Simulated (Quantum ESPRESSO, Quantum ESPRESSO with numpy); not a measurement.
# CdF2: polar coupling, polarons and model mobilities

Aim: how strongly do carriers in CdF2 couple to the lattice, and what mobility can be expected? The cell was relaxed beforehand at this level; its volume lies 4.4 % under that of the starting entry.

Method: DFT LDA, scalar-relativistic, plane waves, GBRV ultrasoft pseudopotentials, in Quantum ESPRESSO 7.5.

This is a report of a sequence of runs, with most program output left out.

## 1. The starting structure

It takes space group Fm-3m (No. 225, cubic). Conventional cell: a = 5.307 Å, b = 5.307 Å, c = 5.307 Å, α = 90.00°, β = 90.00°, γ = 90.00°. Cd has 8 F at 2.30 Å nearest. Nearest to F lie 4 Cd at 2.30 Å. Farther neighbours and most contacts between anions are not listed.

Coordinates:

```cif
data_structure
_symmetry_space_group_name_H-M 'P 1'
_symmetry_Int_Tables_number 1
_cell_length_a 3.7530
_cell_length_b 3.7530
_cell_length_c 3.7530
_cell_angle_alpha 60.000
_cell_angle_beta 60.000
_cell_angle_gamma 60.000
_cell_volume 37.38
loop_
_atom_site_label
_atom_site_type_symbol
_atom_site_fract_x
_atom_site_fract_y
_atom_site_fract_z
_atom_site_occupancy
Cd1 Cd 0.00000 0.00000 0.00000 1
F2 F 0.25000 0.25000 0.25000 1
F3 F 0.75000 0.75000 0.75000 1
```

## 2. Ground state

The self-consistent density of the unstrained cell, on which its band runs build.

Input file scf.in:

```
&control
   calculation = 'scf'
   prefix = 'x'
   outdir = './tmp'
   pseudo_dir = './pseudo'
   tprnfor = .true.
   tstress = .true.
/
&system
   ibrav = 0
   nat = 3
   ntyp = 2
   ecutwfc = 45.0
   ecutrho = 270.0
   occupations = 'fixed'
   nbnd = 15
/
&electrons
   conv_thr = 1.0d-12
   mixing_beta = 0.7
   electron_maxstep = 100
/
ATOMIC_SPECIES
 Cd    112.4140  Cd.upf
 F      18.9984  F.upf
CELL_PARAMETERS angstrom
     0.000000000    2.653749197    2.653749197
     2.653749197    0.000000000    2.653749197
     2.653749197    2.653749197    0.000000000
ATOMIC_POSITIONS crystal
 Cd     0.000000000   0.000000000   0.000000000
 F      0.250000000   0.250000000   0.250000000
 F      0.750000000   0.750000000   0.750000000
K_POINTS automatic
 6 6 6 0 0 0
```

Started as:

```sh
$ OMP_NUM_THREADS=1 mpirun -n 4 pw.x -nk 4 -in scf.in > scf.out
```

Elapsed: 2.7 s, on 4 MPI ranks of Arm Neoverse V1, shared host; peak memory 0.08 GiB; 11 s of CPU time.

This step gave:

```yaml
free_energy: -2881.5831 eV
energy_per_atom: -960.5277 eV
volume_per_atom: 12.46 Å³
pressure: 0.074 GPa
gap_on_the_ground_state_mesh: 2.934 eV
```

At this level the gap is 2.93 eV on the k-mesh of the self-consistent run, which can miss the band edges.

## 3. Effective masses

The curvature is taken from levels at small steps around each extremum, in 13 directions and at two step lengths.

Input file bands.in:

```
&control
  verbosity = 'high'
   calculation = 'bands'
   prefix = 'x'
   outdir = './tmp'
   pseudo_dir = './pseudo'
/
&system
  nbnd = 22
   ibrav = 0
   nat = 3
   ntyp = 2
   ecutwfc = 45.0
   ecutrho = 270.0
   occupations = 'fixed'
/
&electrons
  diago_full_acc = .true.
  diago_thr_init = 1.0d-9
   conv_thr = 1.0d-12
   mixing_beta = 0.7
   electron_maxstep = 100
/
ATOMIC_SPECIES
 Cd    112.4140  Cd.upf
 F      18.9984  F.upf
CELL_PARAMETERS angstrom
     0.000000000    2.653749197    2.653749197
     2.653749197    0.000000000    2.653749197
     2.653749197    2.653749197    0.000000000
ATOMIC_POSITIONS crystal
 Cd     0.000000000   0.000000000   0.000000000
 F      0.250000000   0.250000000   0.250000000
 F      0.750000000   0.750000000   0.750000000
K_POINTS crystal
 159
   0.000000000  0.000000000  0.000000000 1
   0.000000000  0.003378858  0.003378858 1
   0.003378858  0.000000000  0.003378858 1
   0.003378858  0.003378858  0.000000000 1
   0.002389214  0.002389214  0.004778427 1
  -0.002389214  0.002389214  0.000000000 1
   0.002389214  0.004778427  0.002389214 1
  -0.002389214  0.000000000  0.002389214 1
      [... 151 more points cut here ...]
```

Started as:

```sh
$ OMP_NUM_THREADS=1 mpirun -n 4 pw.x -nk 4 -in bands.in > bands.out
```

Wall time 15 s (4 MPI ranks); peak memory 0.08 GiB; 61 s of CPU time.

This step gave:

```
gap                             : 2.913 eV
least direct gap at the extrema : 3.303 eV
```

Principal masses from central differences at 0.008 and 0.03 1/Å; none where several bands meet, where no mass tensor could be fitted or where the gap at the point is too small for a parabola; 0.04 and 0.08 1/Å away from Γ, extrapolated to zero step, since the plane-wave count jumps with k. Band extrema:

| band | point | k1 | k2 | k3 | valleys in the zone | degeneracy | E - E_VBM (eV) | direct gap there (eV) | m1 (m_e) | m2 (m_e) | m3 (m_e) | DOS mass of one valley (m_e) | conductivity mass (m_e) | non-parabolicity (1/eV) |
| --- | --- | --- | --- | --- | --- | --- | --- | --- | --- | --- | --- | --- | --- | --- |
| conduction | Γ | 0 | 0 | 0 | 1 | 1 | 2.913 | 3.303 | 0.366 | 0.366 | 0.366 | 0.366 | 0.366 | - |
| valence | W | 0.25 | -0.5 | -0.25 | 6 | 1 | 0 | 8.149 | 2.18 | 2.18 | 6.41 | 3.13 | 2.8 | - |
| valence | Γ | 0 | 0 | 0 | 1 | 3 | -0.3903 | 3.303 | - | - | - | - | - | - |

The refined gap is 2.913 eV, 22 meV under the value on the ground-state mesh, which misses an extremum.

## 4. Deformation potentials

Levels of different cells share no zero. Differences between bands need none; single edges are taken against the potential at the nuclei.

This step: DFT LDA, scalar-relativistic, plane waves, GBRV ultrasoft pseudopotentials (Quantum ESPRESSO with numpy post-processing).

This step gave:

```
bulk modulus                            : 127.6 GPa
conduction volume potential             : -4.605 eV, from the electrostatic potential at the nuclei
valence volume potential                : -1.12 eV, from the electrostatic potential at the nuclei
C11                                     : 203.9 GPa
C12                                     : 88.9 GPa
C44                                     : 25.9 GPa
effective acoustic potentials           : 4.61 eV, electrons, as the scattering model takes them: the volume part, with a shear part where a uniaxial potential or b and d were obtained; below cubic symmetry the r.m.s. over the strain directions that were run, each counted once
volume deformation potential of the gap : -3.486 eV, dE_gap/dlnV
pressure coefficient of the gap         : 27.3 meV/GPa
```

Central differences at +-0.01; hydro per unit volume strain; trig: xy = yz = xz; mean over a degenerate set; potential at the nuclei: smooth potential under a Gaussian of 0.2 Å, mean over atoms; neither reference gives absolute potentials. Deformation, by row:

| strain | band | point | kx (Å⁻¹) | ky (Å⁻¹) | kz (Å⁻¹) | dE/d(strain), from the electrostatic potential at the nuclei (eV) | the same from the deepest semicore band (eV) | lowest branch less the mean (eV) | highest branch less the mean (eV) |
| --- | --- | --- | --- | --- | --- | --- | --- | --- | --- |
| hydro | conduction | Γ | 0 | 0 | 0 | -4.605 | - | - | - |
| hydro | valence | W | 0 | 0.592 | 1.184 | -1.12 | - | - | - |
| zz | conduction | Γ | 0 | 0 | 0 | -4.604 | - | - | - |
| zz | valence | W | 0 | 0.592 | 1.184 | -1.411 | - | - | - |
| zz | valence | W | 0 | 1.184 | 0.592 | -0.542 | - | - | - |
| trig | conduction | Γ | 0 | 0 | 0 | 0.024 | - | - | - |
| trig | valence | W | 0 | 0.592 | 1.184 | -0.009 | - | - | - |

One per cent more volume, by uniform scaling, moves the gap of 2.91 eV by -35 meV.

## 5. Linear response at Γ

Polar scattering is set by the two dielectric constants and the longitudinal optical modes, which linear response at the zone centre gives.

This step: DFT LDA, scalar-relativistic, plane waves, GBRV ultrasoft pseudopotentials (Quantum ESPRESSO 7.5).

Input file ph.in:

```
phonons
&inputph
   prefix = 'x'
   outdir = './tmp'
   fildyn = 'g.dyn'
   tr2_ph = 1.0d-16
   epsil = .true.
/
0.000000000 0.000000000 0.000000000
```

scf.in is that of step 2.

Started as:

```sh
$ OMP_NUM_THREADS=1 mpirun -n 4 ph.x -nk 4 -in ph.in > ph.out
```

It took 41 s on 4 MPI ranks; peak memory 0.31 GiB; 2.7 min of CPU time.

ε∞:

```
2.92 0.00 0.00
0.00 2.92 0.00
0.00 0.00 2.92
```

Born charge (rows field, columns displacement), before the sum rule (e), principal values of the symmetric part by kind of site:

| atom | atoms with these values | low | middle | high | mean |
| --- | --- | --- | --- | --- | --- |
| Cd1 | 1 | 2.45 | 2.45 | 2.45 | 2.45 |
| F2 | 2 | -1.22 | -1.22 | -1.22 | -1.22 |

In full for F2:

```
-1.22  0.00  0.00
 0.00 -1.22  0.00
 0.00  0.00 -1.22
```

Normalised displacements of the dynamical-matrix file; no sum rule. The modes at Γ (shares of kinetic energy by element, %) (negative means imaginary):

| mode | frequency (cm⁻¹) | symmetry | Cd % | F % |
| --- | --- | --- | --- | --- |
| 1 | -9.1 | T_1u G_15 G_4- I | 75 | 25 |
| 2 | -9.1 | T_1u G_15 G_4- I | 75 | 25 |
| 3 | -9.1 | T_1u G_15 G_4- I | 75 | 25 |
| 4 | 239.5 | T_1u G_15 G_4- I | 25 | 75 |
| 5 | 239.5 | T_1u G_15 G_4- I | 25 | 75 |
| 6 | 239.5 | T_1u G_15 G_4- I | 25 | 75 |
| 7 | 318.0 | T_2g G_25' G_5+ R | 0 | 100 |
| 8 | 318.0 | T_2g G_25' G_5+ R | 0 | 100 |
| 9 | 318.0 | T_2g G_25' G_5+ R | 0 | 100 |

Displacements in mode 6 (239.5 cm⁻¹), the largest set to 1:
```
Cd1 -0.06 -0.34  0.10
F2   0.16  1.00 -0.28
F3   0.16  1.00 -0.28
```

Displacements in mode 7 (318.0 cm⁻¹), the largest set to 1:
```
Cd1  0.00  0.00  0.00
F2  -0.37  0.44  1.00
F3   0.37 -0.44 -1.00
```

The three lowest modes stand at up to 9 cm⁻¹ in size, where pure translations would give zero.

## 6. Modes, infrared intensities and the static constant

The dynamical matrix is diagonalised with the sum rule, and the modes' dipoles give the ionic part of the static constant.

Input file dynmat.in:

```
&input
   fildyn = 'g.dyn'
   asr = 'simple'
   fileig = 'dynmat.eig'
   lperm = .true.
/
```

Started as:

```sh
$ dynmat.x -in dynmat.in > dynmat.out
```

It took 0.45 s on 1 thread; peak memory 0.31 GiB.

Unit eigenvectors of the mass-weighted matrix after the sum rule; no LO-TO term. The modes at Γ (shares of kinetic energy by element, %):

| mode | frequency (cm⁻¹) | symmetry | Cd % | F % |
| --- | --- | --- | --- | --- |
| 1 | 0.0 | T_1u G_15 G_4- I | 75 | 25 |
| 2 | 0.0 | T_1u G_15 G_4- I | 75 | 25 |
| 3 | 0.0 | T_1u G_15 G_4- I | 75 | 25 |
| 4 | 239.8 | T_1u G_15 G_4- I | 25 | 75 |
| 5 | 239.8 | T_1u G_15 G_4- I | 25 | 75 |
| 6 | 239.8 | T_1u G_15 G_4- I | 25 | 75 |
| 7 | 318.2 | T_2g G_25' G_5+ R | 0 | 100 |
| 8 | 318.2 | T_2g G_25' G_5+ R | 0 | 100 |
| 9 | 318.2 | T_2g G_25' G_5+ R | 0 | 100 |

Each mode apart, no LO-TO term. Infrared lines, with heights relative to the strongest:

| position (cm⁻¹) | lines merged | label | IR intensity, relative |
| --- | --- | --- | --- |
| 240 | 3 | T_1u G_15 G_4- I | 100 |
| 318 | 3 | T_2g G_25' G_5+ R | 0.0 |

ε₀ (ions relaxed, fixed cell):

```
7.75 0.00 0.00
0.00 7.75 0.00
0.00 0.00 7.75
```

The highest mode in this list at Γ, 318.2 cm⁻¹, is mostly motion of F (100 % of the kinetic energy). The infrared spectrum is led by the line at 240 cm⁻¹ (T_1u G_15 G_4- I).

## 7. Zone-centre modes with the field of longitudinal waves

Input file dynmat.in:

```
&input
   fildyn = 'g.dyn'
   asr = 'simple'
   fileig = 'dynmat.eig'
   q(1) = 1.0
   q(2) = 0.0
   q(3) = 0.0
/
```

Started as:

```sh
$ dynmat.x -in dynmat.in > dynmat.out
```

Elapsed: 0.45 s, on 1 thread; peak memory 0.31 GiB.

## 8. Polaron and mobility models

The masses and dielectric data now enter closed formulas: Feynman's polaron for polar coupling, and, with the potentials and the stiffness, relaxation times for acoustic, polar and impurity scattering.

This step: DFT LDA, scalar-relativistic, plane waves, GBRV ultrasoft pseudopotentials (Quantum ESPRESSO with numpy post-processing).

Numbers from this step:

```
electron hydrogenic level : 82.9 meV, effective-mass donor or acceptor, conductivity mass and static constant
electron bohr radius      : 11.2 Å
```

Parabolic valleys; elastic rates added, polar scattering with in-scattering (Rode's ladder). Electrons at 300 K, model:

| n = N_ionised (cm^-3) | mobility (cm²/Vs) | \|S\| (uV/K) | conductivity (S/cm) | power factor (uW/cm K²) |
| --- | --- | --- | --- | --- |
| 1.00e15 | 77 | 908 | 0.0123 | 0.0102 |
| 1.00e16 | 75.9 | 711 | 0.122 | 0.0614 |
| 1.00e17 | 70.7 | 516 | 1.13 | 0.302 |
| 1.00e18 | 56.9 | 328 | 9.12 | 0.981 |
| 1.00e19 | 42.2 | 159 | 67.6 | 1.7 |
| 1.00e20 | 43.1 | 52 | 691 | 1.83 |

Isotropic Froehlich model, one effective LO mode; binding, v, w, mass and radius near 0 K, while the mobility takes v and w at 300 K. Polarons, by row:

| carrier | Froehlich alpha | alpha hw (meV) | Feynman binding energy (meV) | v | w | model mass v²/w² (band masses) | radius (Å) | Hellwarth mobility at 300 K (cm²/Vs) |
| --- | --- | --- | --- | --- | --- | --- | --- | --- |
| electron | 2.16 | 105 | 108 | 3.22 | 2.64 | 1.49 | 24.7 | 31.5 |
| hole | 6.33 | 306 | 349 | 5.03 | 1.73 | 8.47 | 4.13 | 0.42 |

300 K, model. The mobility, electron, mobility by carriers:

| carriers (cm^-3) | mobility, electron, mobility (cm²/Vs) |
| --- | --- |
| 1.0e15 | 77 |
| 1.0e16 | 75.9 |
| 1.0e17 | 70.7 |
| 1.0e18 | 56.9 |
| 1.0e19 | 42.2 |
| 1.0e20 | 43.1 |

Models at n = N_ionised = 1e16 cm^-3; no intervalley or optical deformation scattering. Table of electron mobility by temperature; values in cm²/Vs:

| temperature (K) | Hellwarth polaron | acoustic | polar optical | impurity | total |
| --- | --- | --- | --- | --- | --- |
| 100 | 613 | 32900 | 4880 | 6530 | 2130 |
| 150 | 131 | 17900 | 691 | 10300 | 572 |
| 200 | 63 | 11600 | 241 | 14400 | 223 |
| 300 | 31.5 | 6330 | 78.2 | 23500 | 75.9 |
| 400 | 22.6 | 4120 | 44.4 | 33500 | 43.6 |
| 500 | 18.6 | 2940 | 32 | 44300 | 31.5 |
| 700 | 14.7 | 1780 | 22.5 | 67800 | 22.2 |

Models at n = N_ionised = 1e16 cm^-3; no intervalley or optical deformation scattering. Table of hole mobility, Hellwarth polaron by temperature:

| temperature (K) | hole mobility, Hellwarth polaron (cm²/Vs) |
| --- | --- |
| 100 | 10.6 |
| 150 | 2.12 |
| 200 | 0.926 |
| 300 | 0.42 |
| 400 | 0.31 |
| 500 | 0.273 |
| 700 | 0.253 |

Formulas: α = (e²/4πε₀ħ)(1/ε∞ − 1/ε₀)√(m/2ħω) with the density-of-states mass of one valley; Feynman's variational v and w at temperature (Ōsaka), with Hellwarth's mobility on the conductivity mass; acoustic rate ∝ D² kT g(E)/C; Brooks–Herring impurities; elastic rates added at each energy, and the polar term solved with its in-scattering on Rode's ladder of energies E ± ħω; hydrogenic level 13.6 eV · m/ε₀² on the conductivity mass. The relaxation-time rows were computed again from the same inputs, since a first pass had left out the in-scattering and read low.

The models took:

| Property | Result |
| --- | --- |
| masses from | DFT LDA, scalar-relativistic, plane waves, GBRV ultrasoft pseudopotentials  |
| coupling from | DFT LDA, scalar-relativistic, plane waves, GBRV ultrasoft pseudopotentials  |
| ε∞ | 2.92  |
| ε static | 7.75  |
| LO energy | 48.43 meV, effective (Hellwarth-Biaggio B) |
| longitudinal modulus | 178.6 GPa |
| potential reference | electrostatic potential at the nuclei  |
| electron DOS mass | 0.366 m_e, one valley and band |
| electron conductivity mass | 0.366 m_e |
| electron valleys or bands | 1  |
| electron deformation potential | 4.61 eV (0.5 at least) |
| hole DOS mass | 3.13 m_e, one valley and band |
| hole conductivity mass | 2.8 m_e |
| hole valleys or bands | 6  |

## 9. Summary of results

* electron polaron: α = 2.16, binding 108 meV, Hellwarth mobility (polar modes) 31.5 cm²/Vs at 300 K
* hole polaron: α = 6.33, binding 349 meV, Hellwarth mobility (polar modes) 0.42 cm²/Vs at 300 K
* electron mobility, model, 300 K, 1e17 cm⁻³: 70.7 cm²/Vs
* electron hydrogenic level: 82.9 meV, effective-mass donor or acceptor, conductivity mass and static constant
* electron bohr radius: 11.2 Å

The relaxation-time mobilities include in-scattering, computed again from the inputs after a first pass without it. The electron couples with intermediate strength, and forms a large polaron of raised mass. The hole couples strongly (α over 6): the continuum model fails near the lattice spacing, and a small polaron is likely. No relaxation-time mobility is given for the hole: its polar coupling is too strong for a scattering picture. The continuum model cannot tell whether a carrier traps itself on a few atoms, as holes do in many halides and oxides. Two models stand side by side: the polaron model dresses the carrier and counts polar modes alone, while the relaxation-time model keeps the bare mass and adds acoustic and impurity scattering, so their mobilities need not agree. Hellwarth's formula also reads low where kT is well under the phonon energy, by about 3kT/2ħω. For electrons at 300 K and 1e16 cm⁻³ the polar optical scattering limits the model's mobility. These are closed-form models on parabolic, isotropic bands, good for trends. They leave out intervalley, optical deformation and piezoelectric scattering, so where polar coupling is weak the mobilities can be several times too high, for holes up to ten times. Semilocal functionals usually give gaps that are too small, and light masses that are too light along with them. Spin–orbit coupling is left out, which can shift and split bands of the heavier elements.

[Launcher and loader lines and one remark on files are left out of these logs.]

[Logs are printed without paths, hosts, clocks, repeated set-up lines and the standing remarks that a program may print on its own settings, such as how far it seeks lower states.]

[Hosts, paths, dates, database ids (printed as entryN), source tags and the programs' standing remarks are cut or masked in the printed files.]
